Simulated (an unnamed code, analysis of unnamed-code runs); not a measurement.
# monolayer As2O3 with As_O (site 2), part 2 of 2

We look for the structure, spin, formation energy and gap states of neutral As_O (site 2) in monolayer As2O3. Model: a cell of 60 host atoms with 1 O taken out and 1 As put in.

unnamed code; plane-wave PAW DFT, PBE; supercells relaxed in a periodic cell with vacuum, the primitive cell and the final single points with the Coulomb interaction cut along the normal.

So far, gap on the k-mesh (eV): step 4 (band edges against the vacuum level) 3.98.

## (6) Energies and states on the vacuum scale

Single points with the cut-off give energies without the images along the normal, and levels against the vacuum; the images in the plane remain.

The cell differs from the one that the last finished run ended in (c 16.000 → 31.000 Å).

Input file q0_M1.point.pbe/input.yaml:

```yaml
crystal:
  lattice:
    - [16.76885073, 0.0, 0.0]
    - [0.0, 14.11410826, 0.0]
    - [0.0, 0.0, 31.0]
  atoms:
    - { symbol: As, position: [0.00800953, 0.00491231, 0.46253648] }
    - { symbol: As, position: [0.45965882, 0.16702992, 0.53579075] }
[... 9 atom lines left out ...]
    - { symbol: As, position: [0.49147125, 0.50882137, 0.54063988] }
[... 1 atom line left out ...]
    - { symbol: As, position: [0.2918118, 0.47941201, 0.50009594] }
    - { symbol: O, position: [0.46223013, 0.55811029, 0.48768561] }
[... 2 atom lines left out ...]
    - { symbol: As, position: [0.35477263, 0.50487418, 0.57274426] }
    - { symbol: O, position: [0.2568088, 0.60085972, 0.49242185] }
    - { symbol: O, position: [0.19731104, 0.43554937, 0.52339101] }
[... 39 atom lines left out ...]
    - { symbol: O, position: [0.7027096, 0.77631846, 0.50589913] }
  periodic: [true, true, false]
basis:
  ecutwfc: 420
  xc_grid: 2
hamiltonian:
  xc: pbe
kpoints:
  mp_grid: { grid: [1, 1, 1] }
magnetization:
  spin_polarized: true
  initial_magnetization: 1
  spin_locking: { lock_magnetization: hard }
scf:
  occupations: { method: fixed }
  max_iter: 60
output:
  forces: true
  eigenvalues: true
  eigenstates: { localisation: true }
  populations: true
  band_densities: [{ bands: [v1, v1] }, { bands: [c1, c1] }]
  write_density: true
  write_potential: true
  volumetric_format: npy
checkpoint:
  write: "../q0_M1.point.pbe.run"
  compress: false
  write_wavefunctions: false
  write_every: 100000
```

Command:

```sh
$ dft run input.yaml --threads 8 --pin off --max-ram 13189MiB --backend cpu --events-out ev --progress --plain --runs-dir out
```

It took 5 min on 8 threads of Arm Neoverse N1, shared host; peak memory 8.6 GiB; 38 min of CPU time.

With the cut-off the largest force on the relaxed structure is 0.017 eV/Å, so the structure stays at rest.

From eigenstates.tsv, first k-point; energies on the run's zero. The participation number counts the atoms that a state is spread over, of 60; bands count from 0.

```
spin  band  energy (eV)  occupation  participation  largest share on  share
down   286       -6.616        1.00           32.1              As53   0.07
down   287       -6.580        1.00           33.9               O28   0.05
down   288       -6.343        1.00           23.3               As4   0.09
down   289       -6.202        1.00           31.8              As53   0.05
down   290       -5.815        1.00            4.2              As18   0.35
down   291       -5.670        1.00            4.9              As18   0.31
down   292       -4.546        0.00            1.8              As18   0.73
down   293       -2.280        0.00           20.2              As12   0.14
down   294       -2.248        0.00           18.4              As18   0.14
down   295       -2.160        0.00           37.9              As12   0.06
down   296       -2.077        0.00           24.6              As42   0.08
  up   287       -6.581        1.00           34.0               O28   0.05
  up   288       -6.354        1.00           23.2               As4   0.09
  up   289       -6.204        1.00           31.1              As53   0.05
  up   290       -5.949        1.00            4.5              As18   0.36
  up   291       -5.814        1.00            2.0              As18   0.70
  up   292       -5.788        1.00            4.6              As18   0.38
  up   293       -2.312        0.00           14.3              As12   0.19
  up   294       -2.304        0.00           14.7              As18   0.17
  up   295       -2.177        0.00           35.2              As12   0.08
  up   296       -2.089        0.00           27.5              As21   0.09
  up   297       -2.055        0.00           37.7              As14   0.06
```

Under PBE at the zone centre alone, the highest filled state is spin down, spread over 5 of 60 atoms, and the lowest empty one, 1.12 eV above it, is spin down, spread over 2 of 60 atoms.

Valence electrons by atom (Löwdin), nearest atoms first, with the excess over far atoms of the same element, which can also hold differences between inequivalent host sites (the log counts sites from 0):

```
atom  distance from the centre (Å)  electrons  excess
As18                          1.26     15.028   1.221
As14                          1.46     14.125   0.317
As12                          2.37     14.183   0.375
 O15                          2.57      6.692  -0.008
 O19                          2.67      6.679  -0.022
 O20                          2.70      6.696  -0.004
 O16                          2.74      6.711   0.010
  O9                          3.48      6.695  -0.006
```

The largest moments in the atoms' spheres: As18 0.40, O19 0.02, O16 0.02, O15 0.01, As14 0.00, O20 0.00 μB.

Spin density in the ca plane at fractional y = 0.480, through the centre, with atoms of As and O within 0.45 Å of it.

Ten even steps from '0' (-0.011 e/Å³) to '9' (0.075 e/Å³), each cell a mean:
```
11111111111111111111111111111111111111111111
11111111111111111111111111111111111111111111
11111111111111111111111111111111111111111111
11111111111111111111111111111111111111111111
11111111111111111111111111111111111111111111
11111111111111111111111111111111111111111111
11111111111111111111111111111111111111111111
11111111111111111111111111111111111111111111
11111111111111111111111111111111111111111111
11111111111111111111111111111111111111111111
11111111111111111111100011111111111111111111
11111111111111111111101111111111111111111111
11111111111111111111110011111111111111111111
11111111111111111111100012322111111111111111
11111111111111111111111258984211111111111111
11111111111111111111000265695211111111111111
11111111111111110011100123432111111111111111
11111111111111110001100111111111111111111111
11111111111111111111111111111111111111111111
11111111111111111111111111111111111111111111
11111111111111111111111111111111111111111111
11111111111111111111111111111111111111111111
11111111111111111111111111111111111111111111
11111111111111111111111111111111111111111111
```
Columns run along c (16.0 Å, from fractional 0.28 to 0.79 of the cell), rows up along a (16.8 Å). Atoms in or near the plane, at fractional coordinates: As at (0.54, 0.49), As at (0.50, 0.29), As at (0.57, 0.35), As at (0.53, 0.96), As at (0.48, 0.79), O at (0.53, 0.85).

Electrostatic potential energy in the ca plane at fractional y = 0.480, through the centre, with atoms of As and O within 0.45 Å of it. With pseudopotentials it is smooth inside the atoms' cores, unlike the true potential.

Ten even steps from '0' (-21 eV) to '9' (0 eV), each cell a mean:
```
99999999999999999985026216899999999999999999
99999999999999999985114116899999999999999999
99999999999999999887510268999999999999999999
99999999999999985334100079999999999999999999
99999999999999831772034799999999999999999999
99999999999999841552179999999999999999999999
99999999999999886432259999999999999999999999
99999999999999999985359999999999999999999999
99999999999999999999999999999999999999999999
99999999999999999999999999999999999999999999
99999999999999999999875568899999999999999999
99999999999999999998502313789999999999999999
99999999999999999998502402689999999999999999
99999999999999999998864346788999999999999999
99999999999999999998887512215899999999999999
99999999999999998742346217713899999999999999
99999999999999997148713632247999999999999999
99999999999999997225404788899999999999999999
99999999999999998764435899999999999999999999
99999999999999999999735999999999999999999999
99999999999999999999999999999999999999999999
99999999999999999999999999999999999999999999
99999999999999999999998999999999999999999999
99999999999999999998643478999999999999999999
```
Columns run along c (16.0 Å, from fractional 0.28 to 0.79 of the cell; values clipped at the 3rd and 97th percentile), rows up along a (16.8 Å). Atoms in or near the plane, at fractional coordinates: As at (0.54, 0.49), As at (0.50, 0.29), As at (0.57, 0.35), As at (0.53, 0.96), As at (0.48, 0.79), O at (0.53, 0.85).

Valence density in the ca plane at fractional y = 0.480, through the centre, with atoms of As and O within 0.45 Å of it. It is the smooth field of the valence electrons, not physical close to the nuclei.

Ten steps, logarithmic in the rise over the least value, from '0' (0 e/Å³) to '9' (17 e/Å³), each cell a mean:
```
00000000000000001112368632000000000000000000
00000000000000000111367631000000000000000000
00000000000000000001355421000000000000000000
00000000000000012333577631000000000000000000
00000000000000136997444310000000000000000000
00000000000000125896311000000000000000000000
00000000000000001234432000000000000000000000
00000000000000000124442000000000000000000000
00000000000000000001110000000000000000000000
00000000000000000000000000000000000000000000
00000000000000000000012211000000000000000000
00000000000000000001136752100000000000000000
00000000000000000111236753100000000000000000
00000000000000000011112322210000000000000000
00000000000000000000011245632100000000000000
00000000000000000123322358852100000000000000
00000000000000001379953233321000000000000000
00000000000000001368852111000000000000000000
00000000000000000112343210000000000000000000
00000000000000000001344210000000000000000000
00000000000000000000111000000000000000000000
00000000000000000000000000000000000000000000
00000000000000000000000000000000000000000000
00000000000000000001122210000000000000000000
```
Columns run along c (16.0 Å, from fractional 0.28 to 0.79 of the cell), rows up along a (16.8 Å). Atoms in or near the plane, at fractional coordinates: As at (0.54, 0.49), As at (0.50, 0.29), As at (0.57, 0.35), As at (0.53, 0.96), As at (0.48, 0.79), O at (0.53, 0.85).

Formation energy from total energies, with O (O2 molecule) and As (grey arsenic (A7)) as references:

```
total moment (μB)  formation energy (eV)
                1                   3.82
```

At the limits that the elements set: 1.83 eV (As-rich) and 6.80 eV (O-rich); other compounds of these elements are not counted.

Levels in the gap that spread over about a quarter of the atoms at most (wider ones, and those within about 0.1 eV of an edge, are left out):

```
spin  occupation  above the perfect sheet's valence top (eV)  atoms it spreads over
down        1.00                                        0.37                    4.2
down        1.00                                        0.52                    4.9
down        0.00                                        1.64                    1.8
  up        1.00                                        0.24                    4.5
  up        1.00                                        0.37                    2.0
  up        1.00                                        0.40                    4.6
  up        0.00                                        3.87                   14.3
```

## (7) Summary of results

```yaml
valence_top_of_the_perfect_sheet_below_vacuum: 6.19 eV
gap_of_the_perfect_sheet_pbe: 3.98 eV
largest_displacement_common_shift_taken_out: 1.27 Å
atoms_nearest_to_the_centre: As 1.26, As 1.46, As 2.37, O 2.57, O 2.67, O 2.70, O 2.74 Å
formation_energy_elements_as_references_pbe: 3.82 eV
moment_of_the_lowest_state_among_those_obtained: 1 μB
levels_over_0p1_ev_inside_the_gap_on_about_a_quarter_of_the_atoms_or_fewer: 7
```

What this shows: Under PBE the neutral defect costs 3.82 eV against the perfect sheet and the elements' reference phases, with the moment held at 1 μB, the only one obtained. 7 localised Kohn–Sham levels lie inside the gap, counting those on about a quarter of the atoms or fewer and clear of the band edges; the highest filled one is 0.52 eV above the valence top; the lowest empty one is 2.34 eV below the conduction bottom. Keep in mind: the images lie 14.1 Å apart in the plane; semilocal functionals make the gap too small and spread bound carriers; Kohn–Sham levels are not transition levels, and excitons, strong in sheets, are left out; the binding of the gas molecule that sets a chemical potential is uncorrected; a free-standing sheet, no substrate.

[Logs are printed without paths, hosts, clocks, repeated set-up lines and the standing remarks that a program may print on its own settings, such as how far it seeks lower states.]

[Hosts, paths, dates, database ids (printed as entryN), source tags and the programs' standing remarks are cut or masked in the printed files.]

[Maps of the electrostatic potential energy from the unnamed code leave out the sawtooth potential of an applied field or a dipole correction, so their vacuum need not be flat.]
